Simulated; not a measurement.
# Optical spectrum of MnCl2 (model structure), level by level, part 2 of 2

How far do the settings move the optical read-outs of MnCl2 (model structure)? The structure is a model built here, which may or may not match a known phase.

DFT, PBE+U, plane-wave PAW, default files, scalar-relativistic, independent-particle optical response without local fields.

So far. Step 4 (Cutoff, 600 eV): The static polarisability stays at 1.25 Å, the least direct gap stays at 4.38 eV, the onset stays at 5.30 eV and the strongest peak stays at 12.0 eV, at 1.8 times the base run's time. Step 5 (Hybrid HSE06): The static polarisability goes from 1.25 to 0.873 Å and the least direct gap goes from 4.38 to 5.97 eV, at 19 times the base run's time. Part of this change is the error of a sum at mesh points without interpolation, not the method.

In doubt: masses and optical values from hybrid runs of this build are listed as unsure, which bears on optical spectra.

## (7) Functional LDA

Another local or semilocal functional on the same cell shows how much of the result is the choice of functional.

This step: DFT, LDA+U, plane-wave PAW, default files, scalar-relativistic, independent-particle optical response without local fields.

input.yaml

```yaml
crystal:
  lattice:
    - [3.7673224558, 0.0, 0.0]
    - [1.8836612279, 3.262596951, 0.0]
    - [0.0, 0.0, 17.79]
  atoms:
    - { symbol: Mn, position: [0.0, 0.0, 0.5], spin: 4.0 }
    - { symbol: Cl, position: [0.6666666667, 0.6666666667, 0.4216606941] }
    - { symbol: Cl, position: [0.3333333333, 0.3333333333, 0.5783393059] }
magnetization:
  spin_polarized: true
kpoints:
  mp_grid: { grid: [8, 8, 1] }
scf:
  occupations: { method: gaussian, width: 0.02 }
hamiltonian:
  xc: lda
  pseudopotentials: { kind: paw }
  hubbard: [{ species: Mn, l: d, u_eff: 3.9 }]
output:
  optics:
    e_range: [0, 15]
    de: 0.05
    sigma: 0.15
    nscf_kmesh: { grid: [15, 15, 1] }
    bands: { spectra_wanted_up_to: 15 }
```

On the command line:

```
dft run input.yaml --threads 4 --pin off --max-ram 8192MiB --backend cpu --events-out ev --progress --plain --runs-dir out
```

Numbers of over 12 decimals in the logs are rounded to 6 here.

The log of the run:

```text
[...]
Crystal: 3 atoms, lattice volume = 218.661 Å³
Basis set: ecut = 420 eV, 4283 PW (Γ)
Bands: 21, of which v1, the nominal top of the filled ones, is band 15 counted from 1 (14 counted from 0)
[...]
k-points: 10 of 64
[...]
SCF 1 converged in 16 iterations: F = -5931.080999 eV  dr2 = 1.84e-13
[...]
SCF converged after 16 iterations
Magnetization: 5.0000 μB (17.0000 up, 12.0000 down)
[...]
Free energy (F): -5931.080999 eV
[...]
Fermi energy:    -2.120002 eV
[...]
(head of the table of spectra)
# eps_inf(xx yy zz) = 1.947151 1.947151 1.817333
# eps_inf_bands = all
# eps_inf_summed_bands(xx yy zz) = 1.926073 1.926073 1.795894
# eps_inf_completed(xx yy zz) = 1.947151 1.947151 1.817333
# k_sum = mesh_cells
# eps2_relative_error = 0.0089
# eps_inf_relative_error = 0.0041
# f_sum_n_eff(xx yy zz) = 16.268861 16.268861 16.213911 of n_electrons = 29.000000
# f_sum_n_eff_momentum_only(xx yy zz) = 17.937611 17.937611 17.824539
# n_bands = 55
# n_bands_set_by = photon_energy
# valid_up_to_ev = 20.387017
# evaluated_top_ev = 103.250000
# all_electron_strengths = true
# band_completion = completed
# lanczos_steps = 8
# wanted_up_to_ev = 15.000000
# change_inside_cells = 0.0003 (estimated)
```

Run time: 25 s. Hardware: 4 threads of Intel Xeon Platinum 8488C (Sapphire Rapids), shared host; peak memory 1.4 GiB; 95 s of CPU time.

Numbers from this step:

| Item | Value |
| --- | --- |
| absolute magnetization | 5.000 μB |
| site moments | 4.495, 0.06574, 0.06574 μB |
| static polarisability along x | 1.341 Å |
| onset (0.5 % absorbance, or the direct gap if higher) | 4.937 eV |
| strongest absorbance peak | 6.754 eV |
| peak absorbance | 12.77 % |
| least direct gap on the mesh | 4.161 eV |
| bands summed | 55 |
| spectra valid up to | 20.39 eV |
| program's estimate of the k-sum error in Im epsilon | 0.89 % |
| electrons in the f-sum | 16.27 |

The absorbance of the free sheet has structure finer than the step of the table below, so its rows give means over 0.5 eV, whole bins alone (the curve runs from 0 to 15 eV). Peaks (eV: height): base run 6.10: 9.64, 7.00: 12.5, 9.00: 12.4, 9.85: 11.8, 12.00: 12.8, 12.90: 11.4; functional LDA 5.75: 9.59, 6.75: 12.8, 8.85: 11.5, 9.60: 12.2, 11.75: 11.5, 12.80: 10.5.

The runs together. Table of absorbance of the free sheet by photon energy; means over each step:

```
photon energy (eV)  base run (%)  functional LDA (%)
               3.5             0                   0
               4.0        1.1e-4             0.00302
               4.5        0.0214              0.0473
               5.0        0.0958                1.63
               5.5          3.09                5.97
               6.0          7.74                7.86
               6.5          6.94                8.52
               7.0          10.8                10.1
               7.5          9.52                8.97
               8.0          7.50                7.83
               8.5          8.32                10.5
               9.0          11.6                10.6
               9.5          9.89                11.1
              10.0          10.9                9.29
              10.5          9.49                9.12
              11.0          10.3                11.2
              11.5          10.7                10.9
              12.0          12.0                10.7
              12.5          9.17                8.92
              13.0          10.2                9.25
              13.5          8.31                7.60
              14.0          5.91                5.04
              14.5          4.71                4.69
```

The static polarisability goes from 1.25 to 1.34 Å, the least direct gap goes from 4.38 to 4.16 eV, the onset goes from 5.30 to 4.94 eV and the strongest peak, at 12.0 eV before, now lies at 6.75 eV, at about the same cost.

## (8) Biaxial strain, x +2.0 %, y +2.0 %

How does the response follow a deformation of the cell?

This step: DFT, PBE+U, plane-wave PAW, default files, scalar-relativistic, independent-particle optical response without local fields.

input.yaml, as its differences from that of step 7:

```diff
@@ -2,4 +2,4 @@
   lattice:
-    - [3.7673224558, 0.0, 0.0]
-    - [1.8836612279, 3.262596951, 0.0]
+    - [3.8426689049, 0.0, 0.0]
+    - [1.9213344525, 3.32784889, 0.0]
     - [0.0, 0.0, 17.79]
@@ -16,3 +16,3 @@
 hamiltonian:
-  xc: lda
+  xc: pbe
   pseudopotentials: { kind: paw }
```

The log of the run:

```text
[...]
Crystal: 3 atoms, lattice volume = 227.495 Å³
Basis set: ecut = 420 eV, 4451 PW (Γ)
Bands: 21, of which v1, the nominal top of the filled ones, is band 15 counted from 1 (14 counted from 0)
[...]
k-points: 10 of 64
[...]
SCF 1 converged in 14 iterations: F = -6060.513544 eV  dr2 = 9.19e-12
[...]
SCF converged after 14 iterations
Magnetization: 5.0000 μB (17.0000 up, 12.0000 down)
[...]
Free energy (F): -6060.513544 eV
[...]
Fermi energy:    -1.966712 eV
[...]
(head of the table of spectra)
# eps_inf(xx yy zz) = 1.867874 1.867874 1.760235
# eps_inf_bands = all
# eps_inf_summed_bands(xx yy zz) = 1.847170 1.847170 1.739159
# eps_inf_completed(xx yy zz) = 1.867874 1.867874 1.760235
# k_sum = mesh_cells
# eps2_relative_error = 0.0081
# eps_inf_relative_error = 0.0041
# f_sum_n_eff(xx yy zz) = 16.219527 16.219527 16.159756 of n_electrons = 29.000000
# f_sum_n_eff_momentum_only(xx yy zz) = 17.778963 17.778963 17.649379
# n_bands = 56
# n_bands_set_by = photon_energy
# valid_up_to_ev = 20.626552
# evaluated_top_ev = 103.950000
# all_electron_strengths = true
# band_completion = completed
# lanczos_steps = 8
# wanted_up_to_ev = 15.000000
# change_inside_cells = 0.0003 (estimated)
```

Run time: 26 s. Hardware: 4 threads; peak memory 1.4 GiB; 98 s of CPU time.

Numbers from this step:

- absolute magnetization: 5.001 μB
- site moments: 4.559, 0.05085, 0.05085 μB
- static polarisability along x: 1.229 Å
- onset (0.5 % absorbance, or the direct gap if higher): 5.143 eV
- strongest absorbance peak: 6.994 eV
- peak absorbance: 13.09 %
- least direct gap on the mesh: 4.260 eV
- bands summed: 56
- spectra valid up to: 20.63 eV
- program's estimate of the k-sum error in Im epsilon: 0.81 %
- electrons in the f-sum: 16.22

The atoms keep their fractional positions in the strained cell; they aren't relaxed.

The absorbance of the free sheet has structure finer than the step of the table below, so its rows give means over 0.5 eV, whole bins alone (the curve runs from 0 to 15 eV). Peaks (eV: height): base run 6.10: 9.64, 7.00: 12.5, 9.00: 12.4, 9.85: 11.8, 12.00: 12.8, 12.90: 11.4; biaxial strain, x +2.0 %, y +2.0 % 6.00: 8.60, 7.00: 13.1, 8.95: 11.1, 9.70: 11.5, 11.90: 12.2, 12.75: 10.0.

The runs together. Absorbance of the free sheet against photon energy; means over each step:

```
photon energy (eV)  base run (%)  biaxial strain, x +2.0 %, y +2.0 % (%)
               4.0        1.1e-4                                  9.6e-4
               4.5        0.0214                                  0.0385
               5.0        0.0958                                   0.308
               5.5          3.09                                    4.09
               6.0          7.74                                    7.70
               6.5          6.94                                    6.85
               7.0          10.8                                    11.6
               7.5          9.52                                    8.65
               8.0          7.50                                    6.98
               8.5          8.32                                    8.66
               9.0          11.6                                    10.3
               9.5          9.89                                    9.95
              10.0          10.9                                    9.60
              10.5          9.49                                    8.26
              11.0          10.3                                    10.7
              11.5          10.7                                    10.7
              12.0          12.0                                    11.0
              12.5          9.17                                    8.95
              13.0          10.2                                    8.86
              13.5          8.31                                    7.53
              14.0          5.91                                    4.90
              14.5          4.71                                    4.67
```

The static polarisability goes from 1.25 to 1.23 Å, the least direct gap goes from 4.38 to 4.26 eV, the onset goes from 5.30 to 5.14 eV and the strongest peak, at 12.0 eV before, now lies at 6.99 eV (another peak of like height takes the lead), at about the same cost.

## (9) Cost and result

Missteps, static runs and runs along another axis are left out of this table.

Times are for 4 threads of Intel Xeon Platinum 8488C (Sapphire Rapids), shared host. The series side by side:

```
no.                                 run  static polarisability along x (Å)  least direct gap on the mesh (eV)   time  memory (GiB)
  1                            spectrum                              1.251                              4.375   25 s           1.4
  2                      cutoff, 600 eV                              1.251                              4.375   46 s           1.8
  3      hybrid HSE06 (k not converged)                             0.8734                              5.969  8 min           1.8
  4                      functional LDA                              1.341                              4.161   25 s           1.4
  5  biaxial strain, x +2.0 %, y +2.0 %                              1.229                              4.260   26 s           1.4
```

## (10) What came out

| Property | Result |
| --- | --- |
| static polarisability along x | 1.25 Å |
| onset (0.5 % absorbance, or the direct gap if higher) | 5.30 eV |
| strongest absorbance peak | 12.0 eV |
| peak absorbance | 12.8 % |

**Reading.** The static polarisability, missteps apart, moves most in “hybrid HSE06” (-30 %, partly through the sum over k), “functional LDA” (+7 %) and “biaxial strain, x +2.0 %, y +2.0 %” (-2 %). It changes by under 1 % in “cutoff, 600 eV”. The absorbance passes 0.5 % only at 5.30 eV, 0.93 eV above the least direct gap: the lowest transitions are weak or forbidden for this polarisation, or few states take part. Across the runs of step 9 the static polarisability along x runs from 0.873 Å (hybrid HSE06 (k not converged)) to 1.34 Å (functional LDA), while the wall time spans a factor of 19. Excitons and phonon-assisted transitions are missing, and so are local fields. In the base run ε includes the program's bounded estimate of what the bands above those summed add. The magnetic state comes from one start and need not be the lowest. In the base run the cell is 17.8 Å high, and the in-plane polarisability is (ε − 1) times that height over 4π; a run in another cell uses its own height.

[Logs are printed without paths, hosts, clocks, repeated set-up lines and the standing remarks that a program may print on its own settings, such as how far it seeks lower states.]

[Hosts, paths, dates, database ids (printed as entryN), source tags and the programs' standing remarks are cut or masked in the printed files.]
